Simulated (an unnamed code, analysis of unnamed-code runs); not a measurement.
## Charge state −1 of Al_N in AlN (P6_3mc)

Aim: the structure, spin and electronic states of Al_N in AlN (P6_3mc) with charge −1. The model is a cell of 72 host atoms with 1 N taken out and 1 Al put in.

Program: the unnamed code. Level of theory: plane-wave PAW DFT, PBE; relaxation and single points of a defect supercell at fixed charge in a uniform background. Results are calculated unless marked as measured.

### Step 1. Set-up

The cell holds 72 atoms: 37 Al and 35 N. Cell: a = 9.389 Å, b = 9.389 Å, c = 10.035 Å, α = 90.0°, β = 90.0°, γ = 120.0°. It derives from AlN (space group P6_3mc). Nearest the centre at fractional (0.556, 0.444, 0.440): Al35 at 0.00 Å, Al26 at 1.90 Å, Al58 at 1.90 Å, Al34 at 1.90 Å, Al33 at 1.91 Å, N28 at 3.09 Å, N32 at 3.09 Å, N60 at 3.09 Å. The cell carries charge −1.

Structure file:

```xyz
72
Lattice="9.3893 0.0000 0.0000 -4.6946 8.1313 0.0000 0.0000 0.0000 10.0348" Properties=species:S:1:pos:R:3 pbc="T T T"
Al    1.5649    0.9035    2.5049
Al    0.0000    1.8070    5.0136
N     1.5649    0.9035    4.4192
N     0.0000    1.8070    1.9104
Al    1.5649    0.9035    7.5223
Al    0.0000    1.8070   10.0310
N     1.5649    0.9035    9.4366
N     0.0000    1.8070    6.9279
Al    0.0000    3.6139    2.5049
Al   -1.5649    4.5174    5.0136
N     0.0000    3.6139    4.4192
N    -1.5649    4.5174    1.9104
Al    0.0000    3.6139    7.5223
Al   -1.5649    4.5174   10.0310
N     0.0000    3.6139    9.4366
N    -1.5649    4.5174    6.9279
Al   -1.5649    6.3244    2.5049
Al   -3.1298    7.2279    5.0136
N    -1.5649    6.3244    4.4192
N    -3.1298    7.2279    1.9104
Al   -1.5649    6.3244    7.5223
Al   -3.1298    7.2279   10.0310
N    -1.5649    6.3244    9.4366
N    -3.1298    7.2279    6.9279
Al    4.6946    0.9035    2.5049
Al    3.1298    1.8070    5.0136
N     4.6946    0.9035    4.4192
N     3.1298    1.8070    1.9104
Al    4.6946    0.9035    7.5223
Al    3.1298    1.8070   10.0310
N     4.6946    0.9035    9.4366
N     3.1298    1.8070    6.9279
Al    3.1298    3.6139    2.5049
Al    1.5649    4.5174    5.0136
Al    3.1298    3.6139    4.4192
N     1.5649    4.5174    1.9104
Al    3.1298    3.6139    7.5223
Al    1.5649    4.5174   10.0310
N     3.1298    3.6139    9.4366
N     1.5649    4.5174    6.9279
Al    1.5649    6.3244    2.5049
Al    0.0000    7.2279    5.0136
N     1.5649    6.3244    4.4192
N     0.0000    7.2279    1.9104
Al    1.5649    6.3244    7.5223
Al    0.0000    7.2279   10.0310
N     1.5649    6.3244    9.4366
N     0.0000    7.2279    6.9279
Al    7.8244    0.9035    2.5049
Al    6.2595    1.8070    5.0136
N     7.8244    0.9035    4.4192
N     6.2595    1.8070    1.9104
Al    7.8244    0.9035    7.5223
Al    6.2595    1.8070   10.0310
N     7.8244    0.9035    9.4366
N     6.2595    1.8070    6.9279
Al    6.2595    3.6139    2.5049
Al    4.6946    4.5174    5.0136
N     6.2595    3.6139    4.4192
N     4.6946    4.5174    1.9104
Al    6.2595    3.6139    7.5223
Al    4.6946    4.5174   10.0310
N     6.2595    3.6139    9.4366
N     4.6946    4.5174    6.9279
Al    4.6946    6.3244    2.5049
Al    3.1298    7.2279    5.0136
N     4.6946    6.3244    4.4192
N     3.1298    7.2279    1.9104
Al    4.6946    6.3244    7.5223
Al    3.1298    7.2279   10.0310
N     4.6946    6.3244    9.4366
N     3.1298    7.2279    6.9279
```

Known beforehand: the electronic dielectric constant, (4.49, 4.49, 4.72), and the static one, (8.15, 8.15, 9.65), computed on the host (DFPT, PBEsol, on the r2SCAN cell), and a cell off the functional's own equilibrium shifts the ionic part.

The cell's shortest repeat is 9.4 Å.

The run is spin-polarised, with the moment locked to 1 μB.

### Step 2. Relaxation, PBE

Random displacements of about 0.05 Å break the site symmetry at the start, so that the relaxation can reach a distorted minimum if there is one. Forces are taken at the zone centre alone. The cell holds 1 electron more than the neutral one, with a uniform background that keeps it neutral on the whole. The electron count is odd, so at least one spin is unpaired; this run locks the moment at 1 μB.

qm1_M1.relax_smeared/input.yaml

```yaml
crystal:
  lattice:
    - [3.12975696, 3.0e-08, 0.0]
    - [-1.5648785, 2.71044902, 0.0]
    - [0.0, 0.0, 5.0174033]
  atoms:
    - { symbol: Al, position: [0.66666667, 0.33333333, 0.49923537] }
    - { symbol: Al, position: [0.33333333, 0.66666667, 0.99923537] }
    - { symbol: "N", position: [0.66666667, 0.33333333, 0.88076463] }
    - { symbol: "N", position: [0.33333333, 0.66666667, 0.38076463] }
  supercell: [3, 3, 2]
  defects: [{ substitution: { at: 34, symbol: Al } }]
total_charge: -1
basis:
  ecutwfc: 420
  xc_grid: 2
hamiltonian:
  xc: pbe
  pseudopotentials: { kind: paw, paw: { folder: soft_1 } }
kpoints:
  mp_grid: { grid: [1, 1, 1] }
magnetization:
  spin_polarized: true
  initial_magnetization: 1
  spin_locking: { lock_magnetization: hard }
scf:
  occupations: { method: fermi_dirac, width: 0.01 }
  max_iter: 60
output:
  forces: true
  charged_corrections: { epsilon: [4.49, 4.49, 4.72], static_epsilon: [8.15, 8.15, 9.65] }
relax:
  f_tol: 0.01
  max_steps: 80
  random_displacement: { amplitude: 0.05, seed: 268 }
checkpoint:
  write: "../qm1_M1.relax_smeared.run"
  compress: false
  write_wavefunctions: true
  write_every: 100000
```

Command:

```
dft run input.yaml --threads 4 --pin off --max-ram 7536MiB --backend cpu --events-out ev --progress --plain --runs-dir out
```

Numbers of over 12 decimals in the logs are rounded to 6 here.

What it wrote:

```text
[... repeated set-up lines and file paths are left out, and long positions are rounded to six places ...]
Engine: dft, aarch64-unknown-linux-gnu
Pseudopotentials: kind: paw
Pseudopotential: Al, paw, valence charge 3, recommended cutoff 420 eV (normal), soft_1/Al.paw
Pseudopotential: N, paw, valence charge 5, recommended cutoff 420 eV (normal), soft_1/N.paw
Functional definition: PBE
  parameter kappa = 0.804
  parameter beta = 0.066725
  exchange = pbe_x(kappa = kappa, mu = beta*pi^2/3)
  correlation = pbe_c(beta = beta)
Crystal: 72 atoms, lattice volume = 766.132 Å³
Basis set: ecut = 420 eV, 14913 PW (Γ), exchange–correlation on 128×128×144 points (8 copies of the dense FFT grid, shifted against one another)
Bands: 216, of which v1, the nominal top of the filled ones, is band 144 counted from 1 (143 counted from 0)
Symmetry: 1 space group operations
k-points: 1
Non-local potential: Al, projectors of the file, l = 0: 2, l = 1: 2, l = 2: 1
Non-local potential: N, projectors of the file, l = 0: 2, l = 1: 2, l = 2: 1
PAW form: soft (Blöchl's): semilocal exchange-correlation on the pseudo side does not see the compensation charge
PAW one-centre angular grid: Al, 110 points (default); XC on 64 Gauss nodes
PAW one-centre angular grid: N, 110 points (default); XC on 64 Gauss nodes
Initial density: superposition of atomic densities (chi_scale 0.1, normalization cell, long waves kept (reshape's long-wave potential 0.37 eV rms))
Starting moments: Σ|m| = 1 μB on 72 of 72 sites
Initial wavefunctions: pseudopotential atomic-orbital guess
Functional: x = pbe(κ = 0.804, μ = 0.219515), c = pbe(β = 0.066725)
SCF iter   1: F=—  HF=-33445.316974 eV  |F-HF|=—  |Δ(HF+E_count)|=         —  Δρ=6.52e-2 (↑6.52e-2 ↓6.46e-2)  dr2=1.69e2  dr2_m=7.44e-2  M=1.000 μB ∫|m|=1.010 μB  β_m=0.30  ethr=3.10e-3  ⟨swp⟩=6.0  Hψ=1922  notcnv=0  defer=50
preconditioner: auto → Resta (q_TF=auto, 2.316 Å⁻¹)  ε∞=3.8  [insulator: Δε(μ)=0.129 eV  Ē_g=13.678 eV  σ=0.010 eV  W_gap=1.00  n_scr=156 (ndim 8)  ℏωp=22.7 eV  f_vac=0.000  D(μ)=0.31/eV (n_scr^D=0)  ε∞_Penn≈3.8]
spin=Collinear: Resta preconditioning applied to the charge; magnetization (m = ρ↑ − ρ↓) channel mixes plain (no charge-response kernel on spin).
SCF iter   2: F=—  HF=-33407.168239 eV  |F-HF|=—  |Δ(HF+E_count)|=    3.81e1  Δρ=3.26e-2 (↑3.26e-2 ↓3.20e-2)  dr2=4.56e1  dr2_m=3.28e-2  M=1.000 μB ∫|m|=1.016 μB  β_m=0.44  ethr=3.10e-3  ⟨swp⟩=2.5  Hψ=800  notcnv=0  defer=133
SCF iter   3: F=—  HF=-33395.049801 eV  |F-HF|=—  |Δ(HF+E_count)|=    1.21e1  Δρ=1.42e-2 (↑1.42e-2 ↓1.42e-2)  dr2=5.52e0  dr2_m=2.72e-2  M=1.000 μB ∫|m|=1.095 μB  β_m=0.70  ethr=3.10e-3  ⟨swp⟩=3.0  Hψ=943  notcnv=0  defer=134
SCF iter   4: F=—  HF=-33394.290154 eV  |F-HF|=—  |Δ(HF+E_count)|=   7.60e-1  Δρ=2.39e-3 (↑2.18e-3 ↓2.39e-3)  dr2=3.76e-1  dr2_m=2.46e-3  M=1.000 μB ∫|m|=1.127 μB  β_m=0.77  ethr=1.92e-3  ⟨swp⟩=2.5  Hψ=518  notcnv=0  defer=132
SCF iter   5: F=—  HF=-33394.274190 eV  |F-HF|=—  |Δ(HF+E_count)|=   1.60e-2  Δρ=1.11e-3 (↑1.06e-3 ↓1.11e-3)  dr2=1.25e-1  dr2_m=3.71e-4  M=1.000 μB ∫|m|=1.135 μB  β_m=0.87  ethr=1.31e-4  ⟨swp⟩=2.5  Hψ=515  notcnv=0  defer=133
SCF iter   6: F=—  HF=-33394.253866 eV  |F-HF|=—  |Δ(HF+E_count)|=   2.03e-2  Δρ=1.02e-3 (↑8.42e-4 ↓1.02e-3)  dr2=2.53e-2  dr2_m=4.26e-4  M=1.000 μB ∫|m|=1.136 μB  β_m=0.81  ethr=4.34e-5  ⟨swp⟩=7.5  Hψ=565  notcnv=0  defer=133
SCF iter   7: F=—  HF=-33394.249408 eV  |F-HF|=—  |Δ(HF+E_count)|=   4.46e-3  Δρ=3.24e-4 (↑2.44e-4 ↓3.24e-4)  dr2=2.92e-3  dr2_m=4.22e-5  M=1.000 μB ∫|m|=1.135 μB  β_m=0.79  ethr=8.82e-6  ⟨swp⟩=2.0  Hψ=729  notcnv=0  defer=133
SCF iter   8: F=—  HF=-33394.249079 eV  |F-HF|=—  |Δ(HF+E_count)|=   3.29e-4  Δρ=2.25e-4 (↑1.29e-4 ↓2.25e-4)  dr2=1.02e-3  dr2_m=4.56e-5  M=1.000 μB ∫|m|=1.134 μB  β_m=0.71  ethr=1.02e-6  ⟨swp⟩=2.0  Hψ=578  notcnv=0  defer=133
SCF iter   9: F=—  HF=-33394.249716 eV  |F-HF|=—  |Δ(HF+E_count)|=   6.37e-4  Δρ=9.00e-5 (↑5.74e-5 ↓9.00e-5)  dr2=1.59e-4  dr2_m=8.38e-6  M=1.000 μB ∫|m|=1.134 μB  β_m=0.76  ethr=3.54e-7  ⟨swp⟩=2.0  Hψ=451  notcnv=0  defer=133
SCF iter  10: F=—  HF=-33394.249708 eV  |F-HF|=—  |Δ(HF+E_count)|=   8.00e-6  Δρ=6.30e-5 (↑1.71e-5 ↓6.30e-5)  dr2=5.51e-5  dr2_m=6.48e-6  M=1.000 μB ∫|m|=1.134 μB  β_m=0.76  ethr=5.56e-8  ⟨swp⟩=2.0  Hψ=546  notcnv=0  defer=133
SCF iter  11: F=—  HF=-33394.249710 eV  |F-HF|=—  |Δ(HF+E_count)|=   2.40e-6  Δρ=4.04e-5 (↑7.32e-6 ↓4.04e-5)  dr2=1.85e-5  dr2_m=3.22e-6  M=1.000 μB ∫|m|=1.134 μB  β_m=0.88  ethr=1.92e-8  ⟨swp⟩=2.0  Hψ=516  notcnv=0  defer=133
SCF iter  12: F=—  HF=-33394.249718 eV  |F-HF|=—  |Δ(HF+E_count)|=   7.82e-6  Δρ=3.57e-5 (↑9.40e-6 ↓3.57e-5)  dr2=1.70e-5  dr2_m=2.18e-6  M=1.000 μB ∫|m|=1.134 μB  β_m=0.94  ethr=6.43e-9  ⟨swp⟩=2.5  Hψ=653  notcnv=0  defer=133
SCF iter  13: F=—  HF=-33394.249723 eV  |F-HF|=—  |Δ(HF+E_count)|=   4.95e-6  Δρ=2.01e-5 (↑7.58e-6 ↓2.01e-5)  dr2=6.12e-6  dr2_m=6.10e-7  M=1.000 μB ∫|m|=1.134 μB  β_m=0.87  ethr=5.91e-9  ⟨swp⟩=2.5  Hψ=682  notcnv=0  defer=133
SCF iter  14: F=—  HF=-33394.249724 eV  |F-HF|=—  |Δ(HF+E_count)|=   1.04e-6  Δρ=6.08e-6 (↑3.04e-6 ↓6.08e-6)  dr2=5.96e-7  dr2_m=5.76e-8  M=1.000 μB ∫|m|=1.134 μB  β_m=0.87  ethr=8.71e-10  ⟨swp⟩=4.0  Hψ=1231  notcnv=0
SCF iter  15: F=—  HF=-33394.249724 eV  |F-HF|=—  |Δ(HF+E_count)|=   1.80e-7  Δρ=3.73e-6 (↑1.99e-6 ↓3.73e-6)  dr2=2.59e-7  dr2_m=1.71e-8  M=1.000 μB ∫|m|=1.134 μB  β_m=0.76  ethr=2.08e-10  ⟨swp⟩=4.0  Hψ=1222  notcnv=0
SCF iter  16: F=-33394.249724 eV  HF=-33394.249724 eV  |F-HF|=6.86e-9  |Δ(HF+E_count)|=   9.16e-9  Δρ=1.10e-6 (↑5.28e-7 ↓1.10e-6)  dr2=1.90e-8  dr2_m=2.08e-9  M=1.000 μB ∫|m|=1.134 μB  ethr=9.01e-11  ⟨swp⟩=3.5  Hψ=947  notcnv=0
SCF 1 converged in 16 iterations: F = -33394.249724 eV  dr2 = 1.90e-8
  greatest PAW one-centre occupation: 0.793 electrons in one spin orbital (limit 2), on the N atom at site 58 (counted from 0), in its partial waves of l = 0
relax step   1: F+E_penalty+E_count = -33394.24972409 eV  Δ(F+E_penalty+E_count) = +0.000e0 eV  max|allowed force component| = 1.047e1 eV/Å  Δτ_max = 0.0000 Å  (16 SCF iters, dr2 threshold 2.50e-6 eV, accepted)
[... the SCF cycles and remarks between the steps are left out from here to the last step ...]
relax step   2: F+E_penalty+E_count = -33399.95407257 eV  Δ(F+E_penalty+E_count) = -5.704e0 eV  max|allowed force component| = 3.292e0 eV/Å  Δτ_max = 0.1949 Å  (8 SCF iters, dr2 threshold 1.00e-4 eV, accepted)
relax step   3: F+E_penalty+E_count = -33402.00480182 eV  Δ(F+E_penalty+E_count) = -2.051e0 eV  max|allowed force component| = 7.055e-1 eV/Å  Δτ_max = 0.1904 Å  (7 SCF iters, dr2 threshold 1.00e-4 eV, accepted)
relax step   4: F+E_penalty+E_count = -33402.10175089 eV  Δ(F+E_penalty+E_count) = -9.695e-2 eV  max|allowed force component| = 7.288e-1 eV/Å  Δτ_max = 0.2000 Å  (7 SCF iters, dr2 threshold 3.11e-5 eV, accepted)
relax step   5: F+E_penalty+E_count = -33402.18110193 eV  Δ(F+E_penalty+E_count) = -7.935e-2 eV  max|allowed force component| = 1.381e-1 eV/Å  Δτ_max = 0.0603 Å  (6 SCF iters, dr2 threshold 3.32e-5 eV, accepted)
relax step   6: F+E_penalty+E_count = -33402.18655304 eV  Δ(F+E_penalty+E_count) = -5.451e-3 eV  max|allowed force component| = 8.795e-2 eV/Å  Δτ_max = 0.0089 Å  (8 SCF iters, dr2 threshold 1.19e-6 eV, accepted)
relax step   7: F+E_penalty+E_count = -33402.18844861 eV  Δ(F+E_penalty+E_count) = -1.896e-3 eV  max|allowed force component| = 3.323e-2 eV/Å  Δτ_max = 0.0168 Å  (8 SCF iters, dr2 threshold 4.83e-7 eV, accepted)
relax step   8: F+E_penalty+E_count = -33402.18899367 eV  Δ(F+E_penalty+E_count) = -5.451e-4 eV  max|allowed force component| = 1.494e-2 eV/Å  Δτ_max = 0.0109 Å  (8 SCF iters, dr2 threshold 1.58e-7 eV, accepted)
relax step   9: F+E_penalty+E_count = -33402.18911050 eV  Δ(F+E_penalty+E_count) = -1.168e-4 eV  max|allowed force component| = 1.209e-2 eV/Å  Δτ_max = 0.0024 Å  (7 SCF iters, accepted)
relax step  10: F+E_penalty+E_count = -33402.18206319 eV  Δ(F+E_penalty+E_count) = +7.047e-3 eV  max|allowed force component| = 1.902e-1 eV/Å  Δτ_max = 0.0333 Å  (9 SCF iters, rejected (line search))
relax step  11: F+E_penalty+E_count = -33402.18922245 eV  Δ(F+E_penalty+E_count) = -1.119e-4 eV  max|allowed force component| = 1.043e-2 eV/Å  Δτ_max = 0.0032 Å  (9 SCF iters, accepted)
relax step  12: F+E_penalty+E_count = -33402.18936290 eV  Δ(F+E_penalty+E_count) = -1.405e-4 eV  max|allowed force component| = 1.595e-2 eV/Å  Δτ_max = 0.0109 Å  (8 SCF iters, accepted)
relax step  13: F+E_penalty+E_count = -33402.18941234 eV  Δ(F+E_penalty+E_count) = -4.944e-5 eV  max|allowed force component| = 7.402e-3 eV/Å  Δτ_max = 0.0017 Å  (7 SCF iters, dr2 threshold 1.89e-7 eV, accepted)
iter 1 solved again at ethr=1.00e-12 eV; its pass at ethr=3.10e-3 eV (dr2=1.86e-9 eV) is discarded
SCF iter   1: F=—  HF=-33402.189412 eV  |F-HF|=—  |Δ(HF+E_count)|=         —  Δρ=3.15e-7 (↑1.89e-7 ↓3.15e-7)  dr2=1.78e-9  dr2_m=1.42e-10  M=1.000 μB ∫|m|=1.159 μB  β_m=0.30  ethr=1.00e-12  ⟨swp⟩=2.0  Hψ=1491  notcnv=0  defer=134
SCF iter   2: F=-33402.189412 eV  HF=-33402.189412 eV  |F-HF|=2.26e-10  |Δ(HF+E_count)|=  8.73e-11  Δρ=2.25e-7 (↑1.32e-7 ↓2.25e-7)  dr2=8.74e-10  dr2_m=8.14e-11  M=1.000 μB ∫|m|=1.159 μB  ethr=1.00e-12  ⟨swp⟩=2.0  Hψ=443  notcnv=0
SCF 14 converged in 2 iterations: F = -33402.189412 eV  dr2 = 8.74e-10
relax step  14: F+E_penalty+E_count = -33402.18941234 eV  Δ(F+E_penalty+E_count) = -3.856e-10 eV  max|allowed force component| = 7.404e-3 eV/Å  Δτ_max = 0.0000 Å  (2 SCF iters, accepted)
NSCF: frozen V_eff on 1 k-points
the band table was solved once a step of the walk had ended and its energy, with any forces and stress, was formed, with the checks that follow a solve (2116 applications of the Hamiltonian). They found nothing against the state; [...]
SCF converged after 2 iterations
Magnetization: 1.0000 μB (144.0000 up, 143.0000 down)
Absolute magnetization: 1.1672 μB (∫|ρ↑−ρ↓|, with the PAW one-centre terms)
Spin contamination: 0.0084 ħ² per cell (⟨S²⟩ above its minimum at these occupations)
Per-site moments (μB) at R_I (Å): [(-3.876146964521708e-5, 0.782540), (-0.000434086, 0.782457), (0.017871, 0.756012), [... 69 left out ...]
Free energy (F): -33402.189412 eV
Harris-Foulkes:  -33402.189412 eV  (|F-HF|=2.26e-10)
Internal energy: -33402.189412 eV  (E = F + TS)
E sigma→0 (E₀):  -33402.189412 eV
Fermi energy:    10.415724 (↑ 10.587265, ↓ 10.415724) eV
--- Per-component energies (eV) ---
  E_band       = 556.341360
  E_kinetic    = 5560.441430
  E_local      = -7645.680058  (includes V_loc(G=0)·N_el)
  E_nonlocal   = 1582.358143
  E_hartree    = 2865.159705
  E_xc         = -3553.789275
  E_vxc        = -3818.009024  (∫ρ·V_xc dr)
  E_paw        = -21867.184184  (= ΣΔE_a)
  E_vpaw       = -853.119501  (= ΣTr[D̂ρ^β])
  E_aug_tail   = 0.030920  (compensation charges beyond the density's cutoff)
  E_ewald      = -10343.526094
  E_smearing   = -0.000000  (= −TS)
  E_closure    = -0.000000  (closes the sum)
  E_deformation_potential = -17.035892  (in the stress; not in F)
  Σ components = -33402.189412   (vs F -33402.189412, Δ=0.00e0)
--- Forces (eV/Å), atoms counted from 1 ---
  atom   1  Al    -0.00062875    -0.00073440    -0.00025799
  atom   2  Al    -0.00071408    -0.00055586     0.00034611
  [... 23 atoms left out ...]
  atom  26  Al    -0.00173759    -0.00567276     0.00081873
  [... 1 atom left out ...]
  atom  28  N     -0.00056420    -0.00032005     0.00161657
  [... 3 atoms left out ...]
  atom  32  N      0.00049262     0.00019611    -0.00077557
  atom  33  Al     0.00048441     0.00018969     0.00085649
  atom  34  Al    -0.00327080    -0.00740379    -0.00090010
  atom  35  Al    -0.00362779     0.00520098    -0.00351527
  atom  36  N      0.00045511    -0.00095130     0.00146378
  [... 21 atoms left out ...]
  atom  58  Al     0.00479049    -0.00167433    -0.00150699
  [... 1 atom left out ...]
  atom  60  N      0.00051753    -0.00016412     0.00001818
  [... 3 atoms left out ...]
  atom  64  N     -0.00045953     0.00273301     0.00178552
  [... 8 atoms left out ...]
  max |Σ_I F_I| component: 2.28e-5 eV/Å
--- Charged-cell corrections in eV (Makov–Payne, q = -1.000 e, ε = [8.150, 8.150, 9.650]) ---
  F (periodic)     = -33402.189412  (uncorrected; the corrections below are reported, never added to it)
  E_corr1          = +0.260789  (monopole, q²α_M/2ε̄L, of the cell on which ε is isotropic)
  F Makov-Payne    = -33401.928623  (F + E_corr1; no measured alignment; for a localised charge, not one spread in a band: unchecked)
  no potential alignment in this run, which stands beside a crystal: run the host's input off dft write-host-input, and read the two finished runs by dft place-levels (neither reads a slab, a wire or a sheet, whose cell leaves a vacuum)
--- Band table (eV) ---
  k-point 0 ↑: bands = ["-8.1034", "-7.2414", "-7.2059", "-6.9763", [... 208 left out ...] "17.4256", "17.5117", "17.6833", "17.7646"]
  k-point 0 ↓: bands = ["-8.0964", "-7.2320", "-7.1964", "-6.9661", [... 208 left out ...] "17.4337", "17.5217", "17.6968", "17.7860"]
--- Relaxed structure (14 steps of the walk, 13 accepted, 0 SCFs on fresh bases) ---
  F+E_penalty+E_count = -33402.18941234 eV   max|allowed force component| = 7.404e-3 eV/Å
  atoms:
    - { symbol: Al, position: [0.227246, 0.113950, 0.250161] }
    - { symbol: Al, position: [0.115554, 0.225114, 0.499302] }
    [... 23 atoms left out ...]
    - { symbol: Al, position: [0.428969, 0.191241, 0.517978] }
    [... 1 atom left out ...]
    - { symbol: N, position: [0.438188, 0.210320, 0.169848] }
    [... 3 atoms left out ...]
    - { symbol: N, position: [0.436997, 0.207903, 0.709243] }
    - { symbol: Al, position: [0.555004, 0.444148, 0.193723] }
    - { symbol: Al, position: [0.438806, 0.578841, 0.517709] }
    - { symbol: Al, position: [0.553210, 0.440492, 0.422883] }
    - { symbol: N, position: [0.439234, 0.562291, 0.171503] }
    [... 21 atoms left out ...]
    - { symbol: Al, position: [0.806032, 0.578478, 0.517828] }
    [... 1 atom left out ...]
    - { symbol: N, position: [0.788952, 0.562209, 0.171625] }
    [... 3 atoms left out ...]
    - { symbol: N, position: [0.789475, 0.562596, 0.706739] }
    [... 8 atoms left out ...]
```

It took 1.9 min on 4 threads of Arm Neoverse V1, shared host; peak memory 1.2 GiB.

Step by step:

```csv
step,energy less that of the first step (eV),largest force component (eV/Å)
1,0.0000,10.4716
2,-5.7043,3.2923
3,-7.7551,0.7055
4,-7.8520,0.7288
5,-7.9314,0.1381
6,-7.9368,0.0880
7,-7.9387,0.0332
8,-7.9393,0.0149
9,-7.9394,0.0121
10,-7.9323,0.1902
11,-7.9395,0.0104
12,-7.9396,0.0160
13,-7.9397,0.0074
14,-7.9397,0.0074
```

Relaxation step 10 was tried and not accepted.

The atoms that moved most (Å, from the sites as typed, ahead of the random displacement, the mean shift of all atoms taken out):

```csv
atom,dx,dy,dz,length
Al33,-0.001,-0.011,-0.563,0.563
Al26,0.003,-0.260,0.182,0.318
Al34,-0.159,0.181,0.179,0.300
Al58,0.160,0.178,0.180,0.300
N28,0.000,-0.105,-0.208,0.234
N32,0.000,-0.125,0.187,0.225
Al37,0.000,-0.018,-0.221,0.222
N36,-0.078,0.046,-0.192,0.212
```

The largest force component ends at 0.0074 eV/Å, within the tolerance of 0.01 eV/Å. The energy fell by 7.94 eV, counted from the randomly displaced start.

Neighbours of Al35 at the end:

```csv
atom,distance (Å)
Al26,2.240
Al34,2.268
Al58,2.268
Al33,2.300
Al37,3.060
N28,3.154
N11,3.157
N59,3.159
N60,3.167
N36,3.169
N3,3.176
N27,3.179
```

[end of part 1 of 2]

[Logs are printed without paths, hosts, clocks, repeated set-up lines and the standing remarks that a program may print on its own settings, such as how far it seeks lower states.]

[Hosts, paths, dates, database ids (printed as entryN), source tags and the programs' standing remarks are cut or masked in the printed files.]

[A defect's name tells the site on which it was built; relaxed atoms can leave that site.]

[For some hosts the program warned that the k-mesh of the response run may be too coarse for force constants and the static dielectric constant; such warnings are not shown here.]
